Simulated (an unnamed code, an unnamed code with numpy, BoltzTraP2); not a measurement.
# How the level of theory moves the band edges of RaF2

Wanted: gap, extrema and masses of RaF2 under several levels of theory at one cell.

Calculated with the unnamed code; DFT PBE, scalar-relativistic, plane waves, PseudoDojo norm-conserving pseudopotentials, in the first sound run; inputs show where later runs differ.

Report form: the programs' logs are mostly left out.

The database entry behind the starting cell is an old determination (1936), so it need not match the best structure at ambient conditions.

### Step 1. Set-up

Symmetry: Fm-3m, No. 225, cubic system. The conventional cell has a = 6.368 Å, b = 6.368 Å, c = 6.368 Å, α = 90.00°, β = 90.00°, γ = 90.00°. Ra has 8 F at 2.76 Å nearest. Nearest to F lie 4 Ra at 2.76 Å. Farther neighbours and most contacts between anions are not listed.

### Step 2. The cell as tabulated

The cell keeps its given size, so that the results do not carry the functional's error in volume. Symmetry or small forces leave the ions in place.

Input file input.yaml:

```yaml
crystal:
  lattice:
    - [0.0, 3.184, 3.184]
    - [3.184, 0.0, 3.184]
    - [3.184, 3.184, 0.0]
  atoms:
    - { symbol: Ra, position: [0.0, 0.0, 0.0] }
    - { symbol: F, position: [0.25, 0.25, 0.25] }
    - { symbol: F, position: [0.75, 0.75, 0.75] }
kpoints:
  mp_grid: { grid: [6, 6, 6] }
hamiltonian:
  xc: pbe
  pseudopotentials: { kind: nc, accuracy: standard }
scf:
  occupations: { method: gaussian, width: 0.02 }
output:
  forces: true
  stress: true
  eigenvalues: true
  populations: true
```

Started as:

```
> dft run input.yaml --threads 4 --pin off --max-ram 9216MiB --backend cpu --events-out ev --progress --plain --runs-dir out
```

It took 1.6 s on 4 threads of Intel Xeon Platinum 8375C at 2.90GHz (Ice Lake), shared host; peak memory 0.58 GiB; 5.8 s of CPU time.

This step gave:

```
free energy                         : -5203.2477 eV
pressure                            : 1.731 GPa
energy per atom                     : -1734.4159 eV
volume per atom                     : 21.52 Å³/atom
VBM k                               : 0.1667, 0.3333, -0.5
CBM k                               : 0, 0, 0
gap on the ground-state mesh        : 6.113 eV
direct gap on the ground-state mesh : 6.254 eV
```

At this level the gap is 6.11 eV on the k-mesh of the self-consistent run, which can miss the band edges.

### Step 3. Effective masses

The curvature is taken from levels at small steps around each extremum, in 13 directions and at two step lengths.

input.yaml, the sections that differ from step 2:

```yaml
scf:
  occupations: { method: gaussian, width: 0.01 }
  n_extra_bands: 9
output:
  eigenvalues: true
  eigenstates:
    kpoints:
      - [0.0, 0.0, 0.0]
      - [0.0, 0.004053995, 0.004053995]
      - [0.004053995, 0.0, 0.004053995]
      - [0.004053995, 0.004053995, 0.0]
      - [0.002866607, 0.002866607, 0.005733214]
      - [-0.002866607, 0.002866607, 0.0]
      - [0.002866607, 0.005733214, 0.002866607]
      - [-0.002866607, 0.0, 0.002866607]
      [... 98 more points cut here ...]
checkpoint:
  read: start.run
  write: ck
  compress: false
  write_wavefunctions: false
  write_every: 100000
# crystal, kpoints, hamiltonian: as in step 2
```

Run time: 7.4 s. Hardware: 4 threads; peak memory 0.75 GiB.

This step gave:

- gap: 6.085 eV
- least direct gap at the extrema: 6.254 eV

Principal masses from central differences at 0.008 and 0.03 1/Å; none where several bands meet, where no mass tensor could be fitted or where the gap at the point is too small for a parabola. Band extrema:

```csv
band,point,k1,k2,k3,valleys in the zone,degeneracy,E - E_VBM (eV),direct gap there (eV),m1 (m_e),m2 (m_e),m3 (m_e),DOS mass of one valley (m_e),conductivity mass (m_e),non-parabolicity (1/eV)
conduction,Γ,0,0,0,1,1,6.085,6.254,0.418,0.418,0.418,0.418,0.418,-
valence,Γ-K 0.65,0,0.2439,-0.2439,12,1,0,8.143,2.5,3.11,7.8,3.93,3.53,-
```

The refined gap is 6.085 eV, 28 meV under the value on the ground-state mesh, which misses an extremum. Spin–orbit coupling is left out, and with these heavy atoms it can move the edges and change the masses.

### Step 4. Ground state, PBE with spin–orbit coupling

This step: DFT PBE, spin-orbit coupling, plane waves, PseudoDojo norm-conserving pseudopotentials (unnamed code).

input.yaml, the sections that differ from step 3:

```yaml
hamiltonian:
  xc: pbe
  pseudopotentials: { kind: nc_fr, accuracy: standard }
scf:
  occupations: { method: gaussian, width: 0.01 }
output:
  forces: true
  stress: true
  eigenvalues: true
  populations: true
magnetization:
  noncollinear: true
  spin_orbit: true
# crystal, kpoints: as in step 3
# checkpoint: removed
```

The job ended after 9.2 s (4 threads; peak memory 1.2 GiB).

Numbers from this step:

- free energy: -5213.3363 eV
- pressure: 1.647 GPa
- energy per atom: -1737.7788 eV
- VBM k: 0, -0.5, -0.5
- gap on the ground-state mesh: 5.881 eV
- direct gap on the ground-state mesh: 6.149 eV

For the gap on the ground-state mesh, step 2 gave 6.11 eV; this run, with PBE spin-orbit PseudoDojo norm-conserving and smearing width 0.01 eV, gives 5.88 eV.

### Step 5. Effective masses, PBE with spin–orbit coupling

input.yaml, the sections that differ from step 4:

```yaml
scf:
  occupations: { method: gaussian, width: 0.01 }
  n_extra_bands: 18
output:
  eigenvalues: true
  eigenstates:
    kpoints:
      - [0.0, 0.0, 0.0]
      - [0.0, 0.004053995, 0.004053995]
      - [0.004053995, 0.0, 0.004053995]
      - [0.004053995, 0.004053995, 0.0]
      - [0.002866607, 0.002866607, 0.005733214]
      - [-0.002866607, 0.002866607, 0.0]
      - [0.002866607, 0.005733214, 0.002866607]
      - [-0.002866607, 0.0, 0.002866607]
      [... 98 more points cut here ...]
checkpoint:
  read: start.run
  write: ck
  compress: false
  write_wavefunctions: false
  write_every: 100000
# crystal, kpoints, hamiltonian, magnetization: as in step 4
```

Run time: 77 s. Hardware: 4 threads; peak memory 2.2 GiB; 5.1 min of CPU time.

This step gave:

```yaml
gap: 5.881 eV
valence_splittings: 0.534, 0.5692 eV below the top, at the valence-band maximum
least_direct_gap_at_the_extrema: 6.149 eV
```

Principal masses from central differences at 0.008 and 0.03 1/Å; none where several bands meet, where no mass tensor could be fitted or where the gap at the point is too small for a parabola. Band extrema:

```csv
band,point,k1,k2,k3,valleys in the zone,degeneracy,E - E_VBM (eV),direct gap there (eV),m1 (m_e),m2 (m_e),m3 (m_e),DOS mass of one valley (m_e),conductivity mass (m_e),non-parabolicity (1/eV)
conduction,Γ,0,0,0,1,2,5.881,6.149,0.421,0.421,0.421,0.421,0.421,-
valence,X,0,-0.5,-0.5,3,2,0,7.069,2.31,2.31,25.3,5.13,3.31,-
```

The gap goes from 6.08 eV at the first level to 5.88 eV, with spin–orbit coupling as the only change.

### Step 6. The levels side by side

This step: a comparison of the levels above (unnamed code with numpy post-processing).

Conductivity masses. Electrons: from the curvature at the edge. Holes: thermal values at 300 K, over all valleys and branches. CPU times add up the ground-state, band and mass runs of each level on shared hosts; where the first level's ground state is a relaxation, they do not compare like with like.

```csv
level,gap (eV),VBM,CBM,electron conductivity mass (mₑ),hole conductivity mass (mₑ),CPU (s)
"PBE, PseudoDojo norm-conserving pseudopotentials",6.085,Γ–K at 0.65,Γ,0.418,4.72,107
"PBE, spin-orbit coupling, PseudoDojo norm-conserving pseudopotentials",5.881,X,Γ,0.421,6.1,713
```

### Step 7. Summary of results

```json
{
  "PBE, PseudoDojo norm-conserving pseudopotentials": "gap 6.08 eV, Γ–K at 0.65 to Γ, electron conductivity mass 0.418 mₑ",
  "PBE, spin-orbit coupling, PseudoDojo norm-conserving pseudopotentials": "gap 5.88 eV, X to Γ, electron conductivity mass 0.421 mₑ"
}
```

The electron mass moves less than the gap (0.42 to 0.42 mₑ), so the choice among these levels matters little for it. Spin–orbit coupling changes the gap by -0.20 eV. The widest gap comes from a level without spin–orbit coupling, which acts on the edges that have heavy-atom p or d character. Every level here is semilocal, and such functionals tend to give gaps that are too small, so their spread is no measure of the error. All levels share one cell, so the differences come from the level of theory, with the cutoffs and files that go with it.

[Launcher and loader lines and one remark on files are left out of these logs.]

[Logs are printed without paths, hosts, clocks, repeated set-up lines and the standing remarks that a program may print on its own settings, such as how far it seeks lower states.]

[Hosts, paths, dates, database ids (printed as entryN), source tags and the programs' standing remarks are cut or masked in the printed files.]
